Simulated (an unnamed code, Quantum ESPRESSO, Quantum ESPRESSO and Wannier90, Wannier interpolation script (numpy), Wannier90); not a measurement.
# SnP: intrinsic spin Hall effect

Aim: the intrinsic spin Hall conductivity of SnP and its change with filling.

Calculated with Quantum ESPRESSO and Wannier90; PBE, plane waves, spinors with spin–orbit coupling; Wannier interpolation.

## (1) Set-up

Symmetry: I4mm, No. 107, tetragonal system. The conventional cell has a = 3.831 Å, b = 3.831 Å, c = 5.963 Å, α = 90.00°, β = 90.00°, γ = 90.00°. Sn has 5 P at 2.55 to 2.74 Å nearest. P has 5 Sn at 2.55 to 2.74 Å nearest. Farther neighbours are not listed.

The cell is taken from the Crystallography Open Database. 

## (2) SCF on spinors

A spin Hall current needs spin–orbit coupling here, so the states are spinors from the start. The run fixes the density and the energy scale for the windows of the Wannier step.

scf.in

```
&control
  calculation = 'scf', prefix = 'w', outdir = './tmp', pseudo_dir = './pseudo'
/
&system
  ibrav = 0, nat = 2, ntyp = 2
  ecutwfc = 73
  occupations = 'smearing', smearing = 'fd', degauss = 0.003675
  nbnd = 29
  noncolin = .true., lspinorb = .true.
/
&electrons
  conv_thr = 1e-09, mixing_beta = 0.7, mixing_mode = 'plain', electron_maxstep = 100
/
CELL_PARAMETERS angstrom
 -1.91550000 1.91550000 2.98150000
 1.91550000 -1.91550000 2.98150000
 1.91550000 1.91550000 -2.98150000
ATOMIC_SPECIES
 Sn 1.0 Sn.upf
 P 1.0 P.upf
ATOMIC_POSITIONS crystal
 Sn 0.00000000 0.00000000 0.00000000
 P 0.42800000 0.42800000 0.00000000
K_POINTS automatic
 8 8 8 0 0 0
```

The run is started by

```bash
> OMP_NUM_THREADS=1 mpirun -n 2 pw.x -nk 2 -in scf.in > scf.out
```

The program printed:

```text
[excerpt: banner, timings and solver notes left out]
Program PWSCF v.7.5 starts
     bravais-lattice index     =            0
     lattice parameter (alat)  =       7.6125  a.u.
     unit-cell volume          =     295.2947 (a.u.)^3
     number of atoms/cell      =            2
     number of atomic types    =            2
     number of electrons       =        19.00
     number of Kohn-Sham states=           29
     kinetic-energy cutoff     =      73.0000  Ry
     charge density cutoff     =     292.0000  Ry
     scf convergence threshold =      1.0E-09
     mixing beta               =       0.7000
     number of iterations used =            8  plain     mixing
     Exchange-correlation= PBE
                           (   1   4   3   4   0   0   0)
     Non magnetic calculation with spin-orbit
     celldm(1)=   7.612483  celldm(2)=   0.000000  celldm(3)=   0.000000
     celldm(4)=   0.000000  celldm(5)=   0.000000  celldm(6)=   0.000000
     crystal axes: (cart. coord. in units of alat)
               a(1) = (  -0.475505   0.475505   0.740129 )
               a(2) = (   0.475505  -0.475505   0.740129 )
               a(3) = (   0.475505   0.475505  -0.740129 )
     reciprocal axes: (cart. coord. in units 2 pi/alat)
               b(1) = (  0.000000  1.051515  0.675558 )
               b(2) = (  1.051515  0.000000  0.675558 )
               b(3) = (  1.051515  1.051515  0.000000 )
     PseudoPot. # 1 for Sn read from file:
     ./pseudo/Sn.upf
     Pseudo is Norm-conserving + core correction, Zval = 14.0
     Generated using ONCVPSP code by D. R. Hamann
     PseudoPot. # 2 for P  read from file:
     ./pseudo/P.upf
     Pseudo is Norm-conserving + core correction, Zval =  5.0
     Generated using ONCVPSP code by D. R. Hamann
     atomic species   valence    mass     pseudopotential
     Sn               14.00     1.00000     Sn( 1.00)
     P                 5.00     1.00000     P ( 1.00)
      8 Sym. Ops. (no inversion) found
   Cartesian axes
     site n.     atom                  positions (alat units)
         1        Sn     tau(   1) = (   0.0000000   0.0000000   0.0000000  )
         2        P      tau(   2) = (  -0.0000000  -0.0000000   0.6335503  )
     number of k points=    59  Fermi-Dirac smearing, width (Ry)=  0.0037
                       cart. coord. in units 2pi/alat
        k(    1) = (   0.0000000   0.0000000   0.0000000), wk =   0.0019531
        k(    2) = (   0.1314393   0.1314393   0.0000000), wk =   0.0078125
[... cut ...]
     7.3160   7.3160   7.4032   7.4032  13.2541  13.2541  16.8730  16.8730
    17.4967  17.4967  17.8347  17.8347  20.4910
          k =-1.0515-0.1314-0.0844 (  3092 PWs)   bands (ev):
   -11.9417 -11.9393 -11.9378 -11.9353 -10.9262 -10.9205 -10.9129 -10.9122
   -10.8696 -10.8694  -0.5524  -0.5452   3.1722   3.1886   5.6636   5.7668
     7.2382   7.2483   8.3899   8.4595  13.6537  13.6541  16.8513  16.8856
    17.2611  17.2968  17.9904  18.0765  21.5395
          k = 0.0000 0.7886 0.0000 (  3106 PWs)   bands (ev):
   -11.9424 -11.9402 -11.9366 -11.9303 -10.9270 -10.9180 -10.9081 -10.9057
   -10.8746 -10.8740  -0.1580  -0.1377   2.5823   2.5925   4.8795   4.9856
     7.6712   7.6767   9.4363   9.5049  14.7981  14.8052  15.3160  15.3199
    16.9125  16.9700  17.1761  17.2620  20.5730
          k =-0.9201-0.1314 0.0000 (  3090 PWs)   bands (ev):
   -11.9419 -11.9387 -11.9374 -11.9340 -10.9271 -10.9187 -10.9109 -10.9108
   -10.8708 -10.8706  -0.2725  -0.2596   2.9323   2.9415   5.4525   5.5459
     6.3974   6.4065   9.4448   9.5059  14.0798  14.0801  15.5681  15.5796
    17.5489  17.5597  18.6679  18.6722  20.8309
          k =-1.0515-1.0515-0.6756 (  3092 PWs)   bands (ev):
   -11.9398 -11.9398 -11.9381 -11.9381 -10.9250 -10.9250 -10.9144 -10.9144
   -10.8660 -10.8660  -0.4567  -0.4567   3.0104   3.0104   6.8615   6.8615
     6.9818   6.9818   7.1155   7.1155  13.0350  13.0350  18.0119  18.0119
    18.4953  18.4953  18.5242  18.5242  20.8431
     the Fermi energy is    10.3886 ev
!    total energy              =    -171.38790391 Ry
     estimated scf accuracy    <          2.6E-10 Ry
     smearing contrib. (-TS)   =      -0.00051728 Ry
     internal energy E=F+TS    =    -171.38738663 Ry
     The total energy is F=E-TS. E is the sum of the following terms:
     one-electron contribution =     -51.48841091 Ry
     hartree contribution      =      37.99669743 Ry
     xc contribution           =     -48.20031572 Ry
     ewald contribution        =    -109.69535743 Ry
     convergence has been achieved in   8 iterations
     XML data file, charge density, pseudopotentials, collected wavefunctions
     Called by init_run:
     Called by electrons:
     Called by c_bands:
     Called by *egterg:
     Called by h_psi:
                                        0.00s GPU  (    1307 calls)
     General routines
     Parallel routines
=------------------------------------------------------------------------------=
   JOB DONE.
=------------------------------------------------------------------------------=
=------------------------------------------------------------------------------=
   JOB DONE.
=------------------------------------------------------------------------------=
```

Wall time 95 s (2 MPI ranks of Arm Neoverse V2, shared host).

Read from the output:

| Property | Result |
| --- | --- |
| Fermi energy | 10.39 eV |

The run, held to time reversal, converged; its Fermi energy lies at 10.39 eV on this program's zero.

## (3) States along a path

A path that lies mostly off the mesh serves as the test of the interpolation.

bands.in

```
&control
  calculation = 'bands', prefix = 'w', outdir = './tmp', pseudo_dir = './pseudo', verbosity = 'low'
/
&system
  ibrav = 0, nat = 2, ntyp = 2
  ecutwfc = 73
  occupations = 'smearing', smearing = 'fd', degauss = 0.003675
  nbnd = 29
  noncolin = .true., lspinorb = .true.
/
&electrons
  conv_thr = 1e-09, mixing_beta = 0.7, mixing_mode = 'plain', electron_maxstep = 100, diago_full_acc = .true.
/
CELL_PARAMETERS angstrom
 -1.91550000 1.91550000 2.98150000
 1.91550000 -1.91550000 2.98150000
 1.91550000 1.91550000 -2.98150000
ATOMIC_SPECIES
 Sn 1.0 Sn.upf
 P 1.0 P.upf
ATOMIC_POSITIONS crystal
 Sn 0.00000000 0.00000000 0.00000000
 P 0.42800000 0.42800000 0.00000000
K_POINTS crystal_b
6
 0.00000000 0.00000000 0.00000000 10
 -0.00000000 0.00000000 0.50000000 10
 0.25000000 0.25000000 0.25000000 10
 -0.00000000 0.50000000 0.00000000 10
 0.00000000 0.00000000 0.00000000 10
 0.50000000 0.50000000 -0.50000000 10
```

The run is started by

```bash
> OMP_NUM_THREADS=1 mpirun -n 2 pw.x -nk 2 -in bands.in > bands.out
```

The program printed:

```text
[excerpt: banner, timings and solver notes left out]
[banner, memory and clock lines left out]
     bravais-lattice index     =            0
     lattice parameter (alat)  =       7.6125  a.u.
     unit-cell volume          =     295.2947 (a.u.)^3
     number of atoms/cell      =            2
     number of atomic types    =            2
     number of electrons       =        19.00
     number of Kohn-Sham states=           29
     kinetic-energy cutoff     =      73.0000  Ry
     charge density cutoff     =     292.0000  Ry
     Exchange-correlation= PBE
[...]
7.0345   7.0345   7.1482   7.1482  13.0702  13.0702  17.8653  17.8653
    18.2287  18.2287  18.3938  18.3938  20.7786
          k = 0.0000 0.0000 0.6756 (  3092 PWs)   bands (ev):
   -11.9400 -11.9400 -11.9383 -11.9383 -10.9251 -10.9251 -10.9146 -10.9146
   -10.8661 -10.8661  -0.4566  -0.4566   3.0104   3.0104   6.8615   6.8615
     6.9818   6.9818   7.1156   7.1156  13.0350  13.0350  18.0119  18.0119
    18.4953  18.4953  18.5242  18.5242  20.8431
     XML data file, pseudopotentials, collected wavefunctions
                                        0.00s GPU  (    1619 calls)
                                        0.00s GPU  (    1619 calls)
```

It took 81 s on 2 MPI ranks.

## (4) Non-self-consistent run

This interface needs every point of a uniform mesh, without symmetry, and many empty states for the outer window.

nscf.in

```
&control
  calculation = 'nscf', prefix = 'w', outdir = './tmp', pseudo_dir = './pseudo', verbosity = 'low'
/
&system
  ibrav = 0, nat = 2, ntyp = 2
  ecutwfc = 73
  occupations = 'smearing', smearing = 'fd', degauss = 0.003675
  nbnd = 36
  noncolin = .true., lspinorb = .true.
  nosym = .true., noinv = .true.
/
&electrons
  conv_thr = 1e-09, mixing_beta = 0.7, mixing_mode = 'plain', electron_maxstep = 100, diago_full_acc = .true.
/
CELL_PARAMETERS angstrom
 -1.91550000 1.91550000 2.98150000
 1.91550000 -1.91550000 2.98150000
 1.91550000 1.91550000 -2.98150000
ATOMIC_SPECIES
 Sn 1.0 Sn.upf
 P 1.0 P.upf
ATOMIC_POSITIONS crystal
 Sn 0.00000000 0.00000000 0.00000000
 P 0.42800000 0.42800000 0.00000000
K_POINTS crystal
125
 0.0000000000 0.0000000000 0.0000000000 0.00800000
 0.0000000000 0.0000000000 0.2000000000 0.00800000
 0.0000000000 0.0000000000 0.4000000000 0.00800000
 ... (the rest of the uniform mesh)
```

The run is started by

```bash
> OMP_NUM_THREADS=1 mpirun -n 2 pw.x -nk 2 -in nscf.in > nscf.out
```

The program printed:

```text
[excerpt: banner, timings and solver notes left out]
[banner, memory and clock lines left out]
     bravais-lattice index     =            0
     lattice parameter (alat)  =       7.6125  a.u.
     unit-cell volume          =     295.2947 (a.u.)^3
     number of atoms/cell      =            2
     number of atomic types    =            2
     number of electrons       =        19.00
     number of Kohn-Sham states=           36
     kinetic-energy cutoff     =      73.0000  Ry
     charge density cutoff     =     292.0000  Ry
[...]
Dense  grid:    25023 G-vectors     FFT dimensions: (  45,  45,  45)
     The potential is recalculated from file :
     ./tmp/w.save/charge-density
     Starting wfcs are   26 randomized atomic wfcs +   10 random wfcs
     Band Structure Calculation
     End of band structure calculation
     Number of k-points >= 100: set verbosity='high' to print the bands.
     the Fermi energy is     9.8246 ev
     (compare with:    10.3886 eV, computed in scf)
     XML data file, pseudopotentials, collected wavefunctions
                                        0.00s GPU  (    3096 calls)
                                        0.00s GPU  (    3096 calls)
```

The job ended after 3.7 min (2 MPI ranks).

## (5) Overlaps, projections and spin matrices

Overlaps between neighbouring points give spreads and the position operator; the spin matrices serve the spin current.

pw2wan.in

```
&inputpp
  outdir = './tmp', prefix = 'w', seedname = 'w'
  write_mmn = .true., write_amn = .true., write_spn = .true., spn_formatted = .true.
/
```

The run is started by

```bash
> OMP_NUM_THREADS=1 mpirun -n 2 pw2wannier90.x -in pw2wan.in > pw2wannier90.out
```

The program printed:

```text
[excerpt: banner, timings and solver notes left out]
[banner, memory and clock lines left out]
     Reading nscf_save data
     ./tmp/w.save/
     IMPORTANT: XC functional enforced from input :
     Exchange-correlation= PBE
                           (   1   4   3   4   0   0   0)
     Any further DFT definition will be discarded
     Please, verify this is what you really want
     Reading collected, re-writing distributed wavefunctions
      Spin CASE ( non-collinear )
  Wannier mode is: standalone
  -----------------
  *** Reading nnkp
  -----------------
[...]
0.000000    0.000000    0.000000  1  1  1    1.000000
[... cut ...]
  *** Compute  A projections
  Number of local k points =      125
  AMN calculated
  ---------------
  *** Compute  M
  ---------------
  Number of local k points =      125
  MMN calculated
  ------------------
  *** Compute  Spin
  ------------------
  Number of local k points =      125
  SPIN calculated
  *** Orbital terms are not computed
  *** SHC terms are not computed
  ----------------
  *** Write bands
  ----------------
  *** Plot info is not printed
  *** Parity info is not printed
  ------------
  *** Stop pp
  ------------
     Internal routines:
     Internal routines:
```

Elapsed: 48 s, on 2 MPI ranks.

## (6) Subspace and localisation

Wannier90 first disentangles the subspace, then fixes the gauge.

w.win

```
num_wann = 16
num_bands = 26
exclude_bands = 1-10
dis_win_max = 18.73
dis_froz_max = 13.39
dis_num_iter = 200
dis_conv_tol = 1e-7
dis_mix_ratio = 0.8
num_iter = 200
conv_tol = 1e-6
conv_window = 4
num_print_cycles = 50
guiding_centres = true
spinors = true
spn_formatted = true
write_u_matrices = true
begin projections
f=0.000000,0.000000,0.000000:s;p
f=0.428000,0.428000,0.000000:s;p
end projections
begin unit_cell_cart
ang
 -1.91550000 1.91550000 2.98150000
 1.91550000 -1.91550000 2.98150000
 1.91550000 1.91550000 -2.98150000
end unit_cell_cart
begin atoms_frac
Sn 0.00000000 0.00000000 0.00000000
P 0.42800000 0.42800000 0.00000000
end atoms_frac
mp_grid = 5 5 5
begin kpoints
 0.0000000000 0.0000000000 0.0000000000
 0.0000000000 0.0000000000 0.2000000000
 0.0000000000 0.0000000000 0.4000000000
 ... (the rest of the uniform mesh)
end kpoints
```

The run is started by

```bash
> OMP_NUM_THREADS=1 mpirun -n 2 wannier90.x w > wannier90.out
```

The program printed:

```text
[excerpt: banners, tables of k-points and intermediate centres left out]
                                    SYSTEM
                                    ------
                              Lattice Vectors (Ang)
                    a_1    -1.915500   1.915500   2.981500
                    a_2     1.915500  -1.915500   2.981500
                    a_3     1.915500   1.915500  -2.981500
                   Unit Cell Volume:      43.75817  (Ang^3)
                        Reciprocal-Space Vectors (Ang^-1)
                    b_1     0.000000   1.640090   1.053695
                    b_2     1.640090   0.000000   1.053695
                    b_3     1.640090   1.640090   0.000000
 *----------------------------------------------------------------------------*
 |   Site       Fractional Coordinate          Cartesian Coordinate (Ang)     |
 +----------------------------------------------------------------------------+
 | sn   1   0.00000   0.00000   0.00000   |    0.00000   0.00000   0.00000    |
 | p    1   0.42800   0.42800   0.00000   |   -0.00000   0.00000   2.55216    |
 *----------------------------------------------------------------------------*
                                ------------
                                K-POINT GRID
                                ------------
             Grid size =  5 x  5 x  5      Total points =  125
 *---------------------------------- MAIN ------------------------------------*
 |  Number of Wannier Functions               :                16             |
 |  Number of Objective Wannier Functions     :                16             |
 |  Number of input Bloch states              :                26             |
[... cut ...]
 +---------------------------------------------------------------------+<-- DIS
 |  Iter     Omega_I(i-1)      Omega_I(i)      Delta (frac.)    Time   |<-- DIS
 +---------------------------------------------------------------------+<-- DIS
[... further iterations ...]
             <<<      Delta < 1.000E-07  over  3 iterations     >>>
             <<< Disentanglement convergence criteria satisfied >>>
        Final Omega_I    28.72070305 (Ang^2)
 +----------------------------------------------------------------------------+
 Writing checkpoint file w.chk... done
 *------------------------------- WANNIERISE ---------------------------------*
[... further iterations ...]
 Initial State
[... further iterations ...]
     100    -0.499E-03     0.1156339192       40.1141007883  <-- CONV
     150    -0.606E-01     0.4268056807       40.1558593791  <-- CONV
     200    -0.251E-04     0.0542776201       40.1028050945  <-- CONV
 Final State
  WF centre and spread    1  (  0.002626,  0.029056,  0.560913 )     2.32286150
  WF centre and spread    2  (  0.001145,  0.029063,  0.560915 )     2.32278805
  WF centre and spread    3  (  0.000107,  0.001885, -0.881464 )     2.14618102
  WF centre and spread    4  ( -0.000002,  0.001900, -0.881466 )     2.14614555
  WF centre and spread    5  ( -0.004245, -0.002824,  0.257820 )     4.02891274
  WF centre and spread    6  ( -0.001758, -0.002929,  0.257838 )     4.03148753
  WF centre and spread    7  ( -0.000143, -0.046355,  0.256869 )     4.01921287
  WF centre and spread    8  ( -0.000030, -0.046447,  0.256799 )     4.01566857
  WF centre and spread    9  ( -0.000035, -0.000395,  1.969702 )     1.42662152
  WF centre and spread   10  ( -0.000018, -0.000395,  1.969703 )     1.42662608
  WF centre and spread   11  ( -0.000002, -0.000062,  3.176375 )     1.35142751
  WF centre and spread   12  ( -0.000001, -0.000063,  3.176374 )     1.35141594
  WF centre and spread   13  (  0.000093, -0.000398,  2.492859 )     2.37809064
  WF centre and spread   14  (  0.000044, -0.000395,  2.492848 )     2.37777816
  WF centre and spread   15  ( -0.000031,  0.000960,  2.492845 )     2.37851540
  WF centre and spread   16  ( -0.000014,  0.000961,  2.492851 )     2.37907202
  Sum of centres and spreads ( -0.002265, -0.036439, 20.651782 )    40.10280509
         Spreads (Ang^2)       Omega I      =    28.720703049
        ================       Omega D      =     0.292940362
                               Omega OD     =    11.089161683
    Final Spread (Ang^2)       Omega Total  =    40.102805094
 Writing checkpoint file w.chk... done
 *---------------------------------------------------------------------------*
 |                               PLOTTING                                    |
 *---------------------------------------------------------------------------*
 All done: wannier90 exiting
```

Read from the output:

```
gauge-invariant spread : 28.72 Å²
diagonal spread        : 0.2929 Å²
off-diagonal spread    : 11.09 Å²
total spread           : 40.10 Å²
```

(Part 1 of 2 ends here.)

[Logs and program files are shortened in this print: banners, set-up blocks, solver, clock and traceback lines can be left out without a mark of their own.]

[Logs are printed without paths, hosts, clocks, repeated set-up lines and the standing remarks that a program may print on its own settings, such as how far it seeks lower states.]

[Hosts, paths, dates, database ids (printed as entryN), source tags and the programs' standing remarks are cut or masked in the printed files.]

[Where a cell is said to come from a database of computed structures, the database is the Materials Project.]

[Lattice constants of own cells that a recipe calls measured were typed without a cited source.]
